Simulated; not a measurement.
# Collinear magnetic orders of EuSi, part 2 of 2

Does EuSi prefer parallel or opposed moments?

Plane-wave spin-polarised DFT; first run at PBEsol with U = 6 eV on Eu f; each input names its own settings.

So far, largest site moment (μB): step 2 (start 1: ferro ++) 6.93; step 3 (start 2: antiferro +−) 6.90; step 4 (order 3, typed as antiferro q=(0,0,1/2) +−+−) 6.91.

### 5. Start 4: antiferro q=(1/2,1/2,0) +−−+

Level of this step: PBEsol with U = 6 eV on Eu f; plane-wave spin-polarised DFT, collinear, default PAW files, self-consistent single point.

The density is converged from the given moments; the state reached depends on that start.

The cell is doubled to 8 atoms to hold this order.

This run holds the same structure in another cell (a 6.005 → 12.011 Å, b 6.005 → 4.604 Å, c 7.893 → 3.947 Å, γ 134.9 → 67.5°).

input.yaml

```yaml
crystal:
  lattice:
    - [4.6036382162, -11.0934059878, 0.0]
    - [4.6036382162, 0.0, 0.0]
    - [0.0, 0.0, 3.94654927]
  atoms:
    - { symbol: Eu, position: [0.64181147, 0.85818853, 0.25], spin: 7.0 }
    - { symbol: Eu, position: [0.14181147, 0.85818853, 0.25], spin: -7.0 }
    - { symbol: Eu, position: [0.35818853, 0.14181147, 0.75], spin: -7.0 }
    - { symbol: Eu, position: [0.85818853, 0.14181147, 0.75], spin: 7.0 }
    - { symbol: Si, position: [0.93492788, 0.56507212, 0.25] }
    - { symbol: Si, position: [0.43492788, 0.56507212, 0.25] }
    - { symbol: Si, position: [0.06507212, 0.43492788, 0.75] }
    - { symbol: Si, position: [0.56507212, 0.43492788, 0.75] }
magnetization:
  spin_polarized: true
kpoints:
  mp_grid: { grid: [5, 10, 10] }
hamiltonian:
  xc: pbesol
  hubbard:
    sites: [{ species: Eu, l: f, u_eff: 6.0 }]
    projectors: ortho-atomic
scf:
  occupations: { method: fermi_dirac, width: 0.1 }
  lower_state_search: "off"
checkpoint:
  write: ground.run
  compress: false
  write_wavefunctions: false
  write_every: 100000
```

Command:

```bash
> dft run input.yaml --threads 4 --pin off --max-ram 8192MiB --backend cpu --events-out ev --progress --plain --runs-dir out
```

Numbers of over 12 decimals in the logs are rounded to 6 here.

The log of the run:

```text
[...]
Crystal: 8 atoms, lattice volume = 201.550 Å³
Basis set: ecut = 420 eV, 3931 PW (Γ)
Bands: 68, of which v1, the nominal top of the filled ones, is band 42 counted from 1 (41 counted from 0)
Symmetry: 8 space group operations
[...]
k-points: 108 of 500
[...]
Starting moments: Σ|m| = 28 μB on 4 of 8 sites
[...]
Per-site moments (μB) at R_I (Å): [(6.933129, 1.299008), (-6.933129, 1.299008), (-6.933129, 1.299008), (6.933129, 1.299008), (-0.020368, 1.008578), (0.020368, 1.008578), (0.020368, 1.008578), (-0.020368, 1.008578)]
Free energy (F): -37147.317345 eV
[...]
Internal energy: -37147.197210 eV  (E = F + TS)
E sigma→0 (E₀):  -37147.257277 eV
Entropy (-TS):   -0.120134 eV (-15.017 meV/atom)
Fermi energy:    10.174455 eV
[...]
Occupation matrices written to <dir>
[key lines of the parts left out:]
SCF converged after 16 iterations
Magnetization: -0.0000 μB (42.0000 up, 42.0000 down)
```

It took 1.9 min on 4 threads of Arm Neoverse V1, shared host; peak memory 2.7 GiB; 7.6 min of CPU time.

The run ends antiferromagnetic, with moments up to 6.93 μB, 2.25 meV an atom above the first run in free energy.

### 6. Run 5 (antiferro q=(1/2,1/2,0) +−+−)

The cell is doubled to 8 atoms to hold this order.

input.yaml, as its differences from that of step 5:

```diff
@@ -8,4 +8,4 @@
     - { symbol: Eu, position: [0.14181147, 0.85818853, 0.25], spin: -7.0 }
-    - { symbol: Eu, position: [0.35818853, 0.14181147, 0.75], spin: -7.0 }
-    - { symbol: Eu, position: [0.85818853, 0.14181147, 0.75], spin: 7.0 }
+    - { symbol: Eu, position: [0.35818853, 0.14181147, 0.75], spin: 7.0 }
+    - { symbol: Eu, position: [0.85818853, 0.14181147, 0.75], spin: -7.0 }
     - { symbol: Si, position: [0.93492788, 0.56507212, 0.25] }
```

The log of the run:

```text
[...]
Crystal: 8 atoms, lattice volume = 201.550 Å³
Basis set: ecut = 420 eV, 3931 PW (Γ)
Bands: 68, of which v1, the nominal top of the filled ones, is band 42 counted from 1 (41 counted from 0)
Symmetry: 8 space group operations
[...]
k-points: 108 of 500
[...]
Starting moments: Σ|m| = 28 μB on 4 of 8 sites
[...]
Per-site moments (μB) at R_I (Å): [(6.904522, 1.299008), (-6.904520, 1.299008), (6.904522, 1.299008), (-6.904520, 1.299008), (0.017613, 1.008578), (-0.017613, 1.008578), (0.017613, 1.008578), (-0.017613, 1.008578)]
Free energy (F): -37147.245756 eV
[...]
Internal energy: -37147.133126 eV  (E = F + TS)
E sigma→0 (E₀):  -37147.189441 eV
Entropy (-TS):   -0.112630 eV (-14.079 meV/atom)
Fermi energy:    10.168703 eV
[...]
Occupation matrices written to <dir>
[key lines of the parts left out:]
SCF converged after 19 iterations
Magnetization: -0.0000 μB (42.0000 up, 42.0000 down)
```

Run time: 2.3 min. Hardware: 4 threads; peak memory 2.7 GiB.

The run ends antiferromagnetic, with moments up to 6.90 μB, 11.2 meV an atom above the first run in free energy.

### 7. Energies of the orders

Lowest of the starts tried; no proof of the ground state. Ranking, by row:

```
                 typed order        final state  order kept  energy over the lowest (meV an atom)  energy (meV a magnetic atom)  largest moment (μB)  net moment (μB a cell)  atoms
                    ferro ++      ferromagnetic         yes                                     0                             0                6.932                   14.39      4
antiferro q=(1/2,1/2,0) +--+  antiferromagnetic         yes                                 2.254                         4.507                6.933                       0      8
  antiferro q=(0,0,1/2) +-+-  antiferromagnetic         yes                                 8.299                          16.6                6.914                       0      8
                antiferro +-  antiferromagnetic         yes                                 11.02                         22.04                6.905                       0      4
antiferro q=(1/2,1/2,0) +-+-  antiferromagnetic         yes                                  11.2                          22.4                6.905                       0      8
```

### 8. Against a Heisenberg model

Couplings from a run on the lowest state (constrained moments), the nearest shells, then any above a tenth of the largest J:

| pair | distance (Å) | mean J (meV) | range within the shell (meV) |
| --- | --- | --- | --- |
| Eu–Eu | 3.71 | 0.733 | 0 |
| Eu–Eu | 3.87 | 2.41 | 0 |
| Eu–Eu | 3.95 | 1.09 | 0 |
| Eu–Eu | 4.60 | 0.856 | 0 |
| Eu–Eu | 5.91 | -0.489 | 0 |
| Eu–Eu | 6.01 | 0.166 | 0 |
| Eu–Eu | 6.06 | 0.122 | 0 |
| Eu–Eu | 6.70 | 0.186 | 0 |

With E = −Σ J e·e over ordered pairs, summed pair by pair out to 11.86 Å, the orders cost (meV a magnetic atom):

```
                 typed order  self-consistent  from the couplings
                    ferro ++              0.0                 0.0
antiferro q=(1/2,1/2,0) +--+              4.5                 1.7
  antiferro q=(0,0,1/2) +-+-             16.6                15.6
                antiferro +-             22.0                20.4
antiferro q=(1/2,1/2,0) +-+-             22.4                22.0
```

### 9. What came out

```
lowest state found                : ferromagnetic (typed ferro ++)
largest site moment in that state : 6.93 μB
net moment a cell in that state   : 14.4 μB
next state                        : antiferromagnetic, 4.51 meV a magnetic atom higher
```

**Reading.** Of the runs that finished, the ferromagnetic state from the start «ferro ++» lies lowest, with moments up to 6.93 μB, 4.5 meV a magnetic atom below the next, an antiferromagnetic state. The moments on Eu change by no more than 1 % between the orders, so they keep their size. A coupling run on the lowest state with moments reads a negative rotation (-0.15 meV a cell at q = (0.20, -0.20, 0.00) of its cell, a point of a coarse mesh), so another order, collinear or not, may lie lower; for orders in the ranking the self-consistent energies outweigh this reading. The couplings rank the orders as the self-consistent runs do; the largest miss is 2.78 meV, on an order at 4.51 meV. These are free energies at a smearing of 0.1 eV; extrapolated to zero width the step to the next state is 6.01 meV a magnetic atom.

What this leaves open: Only free energies at a smearing of 0.1 eV are compared; with states at the Fermi level the differences shift at zero width. Only 5 distinct end states were reached, which is no proof of the ground state: further patterns and wavevectors are not in the ranking. The cell is a computed entry of a database, at its computed volume; whether it is the phase that this substance takes at low temperature was not checked, so the results belong to this structure alone. The program's own search for lower states was off in the run that this rests on. The 4f shell is half filled, so it carries no orbital moment to first order.

[Logs and program files are shortened in this print: banners, set-up blocks, solver, clock and traceback lines can be left out without a mark of their own.]

[Logs are printed without paths, hosts, clocks, repeated set-up lines and the standing remarks that a program may print on its own settings, such as how far it seeks lower states.]

[Hosts, paths, dates, database ids (printed as entryN), source tags and the programs' standing remarks are cut or masked in the printed files.]

[Where a cell is said to come from a database of computed structures, the database is the Materials Project.]
